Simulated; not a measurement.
# Optical response of CdF2

Aim: the dielectric function of CdF2, and the optical constants that follow from it.

Main program and level: unnamed code; DFT, PBE, plane-wave PAW, default files, scalar-relativistic, independent-particle optical response without local fields.

Most raw output is cut from this account.

### 1. Starting point

Symmetry: Fm-3m, No. 225, cubic system. The conventional cell has a = 5.388 Å, b = 5.388 Å, c = 5.388 Å, α = 90.00°, β = 90.00°, γ = 90.00°. Nearest to Cd lie 8 F at 2.33 Å. Nearest to F lie 4 Cd at 2.33 Å. Farther neighbours and most contacts between anions are not listed.

### 2. Ground state and bands

First the ground state: is it a metal or has it a gap?

This step: DFT, PBE, plane-wave PAW, default files, scalar-relativistic, ground state.

Input file input.yaml:

```yaml
crystal:
  lattice:
    - [0.0, 2.694, 2.694]
    - [2.694, 0.0, 2.694]
    - [2.694, 2.694, 0.0]
  atoms:
    - { symbol: Cd, position: [0.0, 0.0, 0.0] }
    - { symbol: F, position: [0.75, 0.75, 0.75] }
    - { symbol: F, position: [0.25, 0.25, 0.25] }
kpoints:
  mp_grid: { grid: [7, 7, 7] }
  band_path:
    path:
      - [[0.0, 0.0, 0.0], [0.5, 0.0, 0.5], [0.5, 0.25, 0.75], [0.375, 0.375, 0.75], [0.0, 0.0, 0.0], [0.5, 0.5, 0.5], [0.625, 0.25, 0.625], [0.5, 0.25, 0.75], [0.5, 0.5, 0.5], [0.375, 0.375, 0.75]]
      - [[0.625, 0.25, 0.625], [0.5, 0.0, 0.5]]
    npoints: 6
scf:
  occupations: { method: fermi_dirac, width: 0.05 }
  n_extra_bands: 7
hamiltonian:
  xc: pbe
  pseudopotentials: { kind: paw }
output:
  forces: true
  stress: true
  populations: true
  write_bands: true
  write_density: true
  write_potential: true
  elf: true
  volumetric_format: npy
```

On the command line:

```sh
$ dft run input.yaml --threads 4 --pin off --max-ram 8192MiB --backend cpu --events-out ev --progress --plain --runs-dir out
```

The job ended after 0.83 s (4 threads of Arm Neoverse V1, shared host; peak memory 0.3 GiB; 2.7 s of CPU time).

Numbers from this step:

- free energy: -9872.1357 eV
- Fermi energy: 8.067 eV
- gap by band count: 3.160 eV
- electrons: 34
- symmetry operations: 48
- pressure: 5.457 GPa
- gap on the k-mesh: 3.160 eV
- volume: 39.10 Å³
- gap on the path: 3.101 eV
- least direct gap on the path: 3.598 eV

There is a gap, 3.10 eV on the path, so no carriers' term is needed. The cell is left with a pressure of 5.5 GPa, as it stands unrelaxed at this level.

The electronic bands at the labelled points (eV, zero at the Fermi level; v1 is the highest filled band, c1 the lowest empty one):

```csv
point,v4,v3,v2,v1,c1,c2,c3,c4
Γ,-2.60,-2.12,-2.12,-2.12,1.48,11.08,11.08,11.08
halfway,-3.46,-2.12,-1.94,-1.94,3.69,9.04,11.94,11.94
X,-4.58,-2.13,-1.71,-1.71,6.41,8.06,10.32,12.65
halfway,-4.12,-2.18,-2.16,-1.66,6.44,8.64,10.07,11.74
W,-3.15,-3.15,-2.23,-1.62,6.47,9.88,10.08,10.08
halfway,-3.66,-2.71,-2.16,-1.68,6.41,9.39,9.61,11.42
K,-3.94,-2.58,-1.97,-1.82,6.36,9.14,9.52,12.85
halfway,-3.05,-2.77,-2.07,-2.03,3.99,9.04,11.47,12.34
Γ,-2.60,-2.12,-2.12,-2.12,1.48,11.08,11.08,11.08
halfway,-2.99,-2.75,-2.07,-2.07,3.35,9.19,11.90,11.90
L,-3.46,-3.46,-2.02,-2.02,5.57,7.54,12.88,12.88
halfway,-3.69,-3.08,-2.03,-1.95,5.86,8.05,11.48,12.90
U,-3.94,-2.58,-1.97,-1.82,6.36,9.14,9.52,12.85
halfway,-3.66,-2.71,-2.16,-1.68,6.41,9.39,9.61,11.42
W,-3.15,-3.15,-2.23,-1.62,6.47,9.88,10.08,10.08
halfway,-3.49,-3.12,-2.10,-1.86,5.95,8.22,11.34,12.32
L,-3.46,-3.46,-2.02,-2.02,5.57,7.54,12.88,12.88
halfway,-3.69,-3.08,-2.03,-1.95,5.86,8.05,11.48,12.90
K,-3.94,-2.58,-1.97,-1.82,6.36,9.14,9.52,12.85
jump to U,-3.94,-2.58,-1.97,-1.82,6.36,9.14,9.52,12.85
halfway,-4.31,-2.19,-1.86,-1.74,6.42,8.36,10.12,12.60
X,-4.58,-2.13,-1.71,-1.71,6.41,8.06,10.32,12.65
```

Valence density in the ac plane of a cell with a along [110], b along [-110] and c along [001] of the cube at fractional y = 0.000, with atoms of Cd and F within 0.2 Å of it. It is the smooth field of the valence electrons, not physical close to the nuclei.

Values in e/Å³, 8 rows by 16 columns, each cell a mean:
```
11  3  0  0  0  0  1  9 11  3  0  0  0  0  1  9
 0  0  1  5  8  2  0  0  0  0  1  5  8  2  0  0
 0  0  1  4  5  1  0  0  0  0  1  4  5  1  0  0
 0  0  0  0  0  0  0  0  0  0  0  0  0  0  0  0
 0  0  0  0  0  0  0  0  0  0  0  0  0  0  0  0
 0  0  1  5  8  2  0  0  0  0  1  5  8  2  0  0
 1  0  1  4  5  1  0  1  1  0  1  4  5  1  0  1
16  4  0  0  0  0  2 12 16  4  0  0  0  0  2 12
```

ELF in the ac plane of a cell with a along [110], b along [-110] and c along [001] of the cube at fractional y = 0.000, with atoms of Cd and F within 0.2 Å of it. It is the smooth field of the valence electrons, not physical close to the nuclei.

Values, 8 rows by 16 columns, each cell a mean:
```
0.61 0.37 0.15 0.35 0.42 0.21 0.27 0.55 0.61 0.37 0.15 0.35 0.42 0.21 0.27 0.55
0.18 0.12 0.51 0.74 0.69 0.66 0.19 0.16 0.18 0.12 0.51 0.74 0.69 0.66 0.19 0.16
0.02 0.11 0.54 0.74 0.74 0.67 0.22 0.03 0.02 0.11 0.54 0.74 0.74 0.67 0.22 0.03
0.00 0.02 0.11 0.23 0.25 0.15 0.04 0.01 0.00 0.02 0.11 0.23 0.25 0.15 0.04 0.01
0.01 0.03 0.20 0.40 0.43 0.29 0.08 0.01 0.01 0.03 0.20 0.40 0.43 0.29 0.08 0.01
0.04 0.12 0.60 0.74 0.69 0.71 0.25 0.04 0.04 0.12 0.60 0.74 0.69 0.71 0.25 0.04
0.27 0.16 0.41 0.72 0.74 0.58 0.15 0.24 0.27 0.16 0.41 0.72 0.74 0.58 0.15 0.24
0.72 0.44 0.15 0.21 0.24 0.12 0.31 0.63 0.72 0.44 0.15 0.21 0.24 0.12 0.31 0.63
```

### 3. Spectrum

With the density converged, the vertical transitions are summed over the zone.

This step: DFT, PBE, plane-wave PAW, default files, scalar-relativistic, independent-particle optical response without local fields.

input.yaml, the sections that differ from step 2:

```yaml
kpoints:
  mp_grid: { grid: [7, 7, 7] }
scf:
  occupations: { method: fixed }
output:
  optics:
    e_range: [0, 22]
    de: 0.05
    sigma: 0.2
    nscf_kmesh: { grid: [10, 10, 10] }
    bands: { spectra_wanted_up_to: 22 }
# crystal, hamiltonian: as in step 2
```

The job ended after 5.7 s (4 threads; peak memory 0.68 GiB).

Read-outs, printed or worked out from the files:

| Item | Value |
| --- | --- |
| electronic dielectric constant ε∞, mean over x, y and z (by symmetry where fewer were run) | 2.945 |
| absorption onset, first axis (α over 10⁴ cm⁻¹, or the direct gap if that lies higher) | 3.826 eV |
| main peak of Im epsilon, first axis | 10.30 eV |
| photocurrent from vertical transitions in a film 500 nm thick on a perfect mirror (two passes), AM1.5G, no front reflection, all carriers collected | 0.1377 mA/cm² |
| least direct gap on the mesh | 3.598 eV |
| bands summed | 39 |
| spectra valid up to | 36.49 eV |
| program's estimate of the k-sum error in Im epsilon | 0.18 % |
| electrons in the f-sum | 16.12 |

The Im ε, any direction has structure finer than the step of the table below, so its rows give means over 1 eV, whole bins alone (the curve runs from 0 to 22 eV). Peaks (eV: height): 10.3: 3.05, 12.4: 2.64, 13.8: 2.86, 17.6: 1.42, 20.9: 1.23.

Table of Im ε, any direction by photon energy; means over each step:

photon energy (eV), Im ε, any direction and a bar:
```
        2       0.00 
        3       0.00 
        4       0.33 ####
        5       1.09 ############
        6       1.29 ###############
        7       1.33 ###############
        8       1.17 #############
        9       1.23 ##############
       10       2.24 #########################
       11       1.47 #################
       12       1.73 ####################
       13       1.88 #####################
       14       2.65 ##############################
       15       1.85 #####################
       16       1.13 #############
       17       0.88 ##########
       18       1.14 #############
       19       0.80 #########
       20       0.88 ##########
       21       1.16 #############
```

Table of Re ε, any direction by photon energy:

```csv
photon energy (eV),"Re ε, any direction"
0.0,2.95
0.5,2.95
1.0,2.97
1.5,3.00
2.0,3.05
2.5,3.12
3.0,3.23
3.5,3.43
4.0,3.84
4.5,3.77
5.0,3.50
5.5,3.28
6.0,3.10
6.5,2.95
7.0,2.83
7.5,2.71
8.0,2.52
8.5,2.84
9.0,2.83
9.5,3.11
10.0,3.45
10.5,1.63
11.0,1.39
11.5,2.33
12.0,2.96
12.5,1.74
13.0,2.31
13.5,2.42
14.0,1.34
14.5,0.960
15.0,0.118
15.5,0.625
16.0,0.908
16.5,0.785
17.0,1.27
17.5,1.41
18.0,0.888
18.5,1.07
19.0,0.988
19.5,1.25
20.0,1.67
20.5,1.41
21.0,1.16
21.5,1.09
22.0,1.02
```

The reflectivity at normal incidence, any direction has structure finer than the step of the table below, so its rows give means over 1 eV, whole bins alone (the curve runs from 0 to 22 eV). Peaks (eV: height): 4.3: 11.1, 10.3: 15.8, 12.4: 13.8, 14.9: 18.7, 17.8: 7.42, 20.9: 5.88.

Reflectivity at normal incidence, any direction against photon energy; means over each step:

```csv
photon energy (eV),"reflectivity at normal incidence, any direction (%)"
1,7.06
2,7.39
3,8.18
4,10.3
5,10.5
6,9.63
7,8.91
8,7.77
9,8.85
10,13.4
11,7.89
12,10.3
13,9.96
14,14.9
15,14.6
16,6.39
17,3.91
18,5.72
19,3.22
20,3.77
21,5.44
```

Refractive index n and extinction k against photon energy:

```csv
photon energy (eV),n,k
0,1.72,0
1,1.72,0
2,1.75,0
3,1.80,0
4,1.96,0.0614
5,1.89,0.293
6,1.80,0.359
7,1.72,0.386
8,1.63,0.362
9,1.73,0.411
10,1.95,0.603
11,1.27,0.478
12,1.78,0.452
13,1.60,0.496
14,1.48,0.920
15,0.971,0.908
16,1.09,0.521
17,1.16,0.296
18,1.07,0.506
19,1.06,0.376
20,1.33,0.324
21,1.19,0.509
22,1.09,0.417
```

The loss function −Im 1/ε at q → 0, any direction has structure finer than the step of the table below, so its rows give means over 0.5 eV, whole bins alone (the curve runs from 0 to 22 eV). Peaks (eV: height): 10.85: 0.402, 12.65: 0.317, 15.20: 0.682, 16.60: 0.638, 18.00: 0.552.

Loss function −Im 1/ε at q → 0, any direction against energy loss; means over each step:

energy loss (eV), loss function −Im 1/ε at q → 0, any direction and a bar:
```
      3.0      0.000 
      3.5      0.001 
      4.0      0.018 #
      4.5      0.057 ###
      5.0      0.082 ####
      5.5      0.100 #####
      6.0      0.114 #####
      6.5      0.126 ######
      7.0      0.136 ######
      7.5      0.147 #######
      8.0      0.148 #######
      8.5      0.113 #####
      9.0      0.134 ######
      9.5      0.111 #####
     10.0      0.139 ######
     10.5      0.274 #############
     11.0      0.333 ###############
     11.5      0.158 #######
     12.0      0.147 #######
     12.5      0.260 ############
     13.0      0.218 ##########
     13.5      0.212 ##########
     14.0      0.292 #############
     14.5      0.351 ################
     15.0      0.555 ##########################
     15.5      0.651 ##############################
     16.0      0.548 #########################
     16.5      0.590 ###########################
     17.0      0.362 #################
     17.5      0.362 #################
     18.0      0.525 ########################
     18.5      0.475 ######################
     19.0      0.474 ######################
     19.5      0.316 ###############
     20.0      0.253 ############
     20.5      0.347 ################
     21.0      0.430 ####################
     21.5      0.460 #####################
```

At chosen wavelengths:

```csv
wavelength (nm),n,k,R (%),1/α
1550,1.72,0.000,7.0,over 1 mm
800,1.73,0.000,7.2,over 1 mm
633,1.74,0.000,7.4,over 1 mm
450,1.78,0.000,7.9,over 1 mm
405,1.80,0.000,8.2,over 1 mm
365,1.84,0.000,8.7,71 µm
248,1.89,0.292,10.5,67 nm
```

Rows near the edge hang on the gap, which this functional as a rule makes too small, and phonon-assisted absorption is left out.

A film 1 µm thick would pass 86 % of daylight and look colourless in transmission (x = 0.314, y = 0.330).

The f-sum over the summed bands holds 16.1 of the cell's 34 electrons outside the frozen cores, 12 of which lie in bands more than 12 eV below the Fermi level, whose transitions come at higher energies. Up to 22 eV the strength has a mean oscillator energy of 11.7 eV, and these transitions give 75 % of ε∞ − 1 along x; the rest comes from higher ones.

### 4. Static response with local fields

A static field by perturbation theory: the induced potential is included, and the Born charges come with it.

This step: DFT, PBE, plane-wave PAW, default files, scalar-relativistic, static field response by perturbation theory with local fields.

input.yaml, the sections that differ from step 3:

```yaml
dielectric: {}
# crystal, kpoints, scf, hamiltonian: as in step 3
# output: removed
```

Elapsed: 3.2 s, on 4 threads; peak memory 0.39 GiB.

Read-outs, printed or worked out from the files:

| Item | Value |
| --- | --- |
| electronic dielectric constant ε∞, mean over x, y and z (by symmetry where fewer were run) | 2.847 |

ε∞ with local fields:

```
2.85 0.00 0.00
0.00 2.85 0.00
0.00 0.00 2.85
```

Diagonal elements. Born, by row:

```csv
atom,Z*xx (e),Z*yy (e),Z*zz (e)
Cd1,2.469,2.469,2.469
F2,-1.234,-1.234,-1.234
F3,-1.234,-1.234,-1.234
```

Mean Born charges are Cd +2.47 and F -1.23, against formal valences of +2 and -1. The largest lies a little above its ionic value.

### 5. What came out

| Item | Value |
| --- | --- |
| gap on the path | 3.10 eV |
| least direct gap on the path | 3.60 eV |
| electronic dielectric constant ε∞, mean over x, y and z (by symmetry where fewer were run) (independent particles) | 2.95 |
| absorption onset, first axis (α over 10⁴ cm⁻¹, or the direct gap if that lies higher) | 3.83 eV |
| main peak of Im epsilon, first axis | 10.3 eV |
| photocurrent from vertical transitions in a film 500 nm thick on a perfect mirror (two passes), AM1.5G, no front reflection, all carriers collected | 0.138 mA/cm² |
| electronic dielectric constant ε∞, mean over x, y and z (by symmetry where fewer were run) (static response with local fields) | 2.85 |

In words: At this level (PBE, independent particles) CdF2 has ε∞ = 2.95 (2.85 with local fields) and n = 1.72 at 1550 nm; absorption sets in near 3.8 eV, and Im ε peaks at 10.3 eV. The gap is indirect (3.10 eV), so absorption without phonons can begin only at the direct gap of 3.60 eV. The absorption coefficient passes 10⁴ cm⁻¹ at 3.83 eV, in the ultraviolet, so the visible is passed. Distinct maxima of Im ε, read by a parabola through the highest points, lie at 8.97 eV (1.4), 10.30 eV (3.0), 12.39 eV (2.6) and 13.80 eV (2.9). The f-sum over the summed bands holds 16.1 of the cell's 34 electrons outside the frozen cores, 12 of which lie in bands more than 12 eV below the Fermi level, whose transitions come at higher energies. Up to 22 eV the strength has a mean oscillator energy of 11.7 eV, and these transitions give 75 % of ε∞ − 1 along x; the rest comes from higher ones. A film 1 µm thick would pass 86 % of daylight and look colourless in transmission (x = 0.314, y = 0.330). With local fields and the functional's kernel the static response is 2.85 against 2.95 for independent particles (-3 %). In the base spectrum excitons and phonon-assisted transitions are missing, and so are local fields; PBE gaps are as a rule too small, which pulls the onset down and ε∞ up. In the base run ε includes the program's bounded estimate of what the bands above those summed add.

[Logs are printed without paths, hosts, clocks, repeated set-up lines and the standing remarks that a program may print on its own settings, such as how far it seeks lower states.]

[Hosts, paths, dates, database ids (printed as entryN), source tags and the programs' standing remarks are cut or masked in the printed files.]
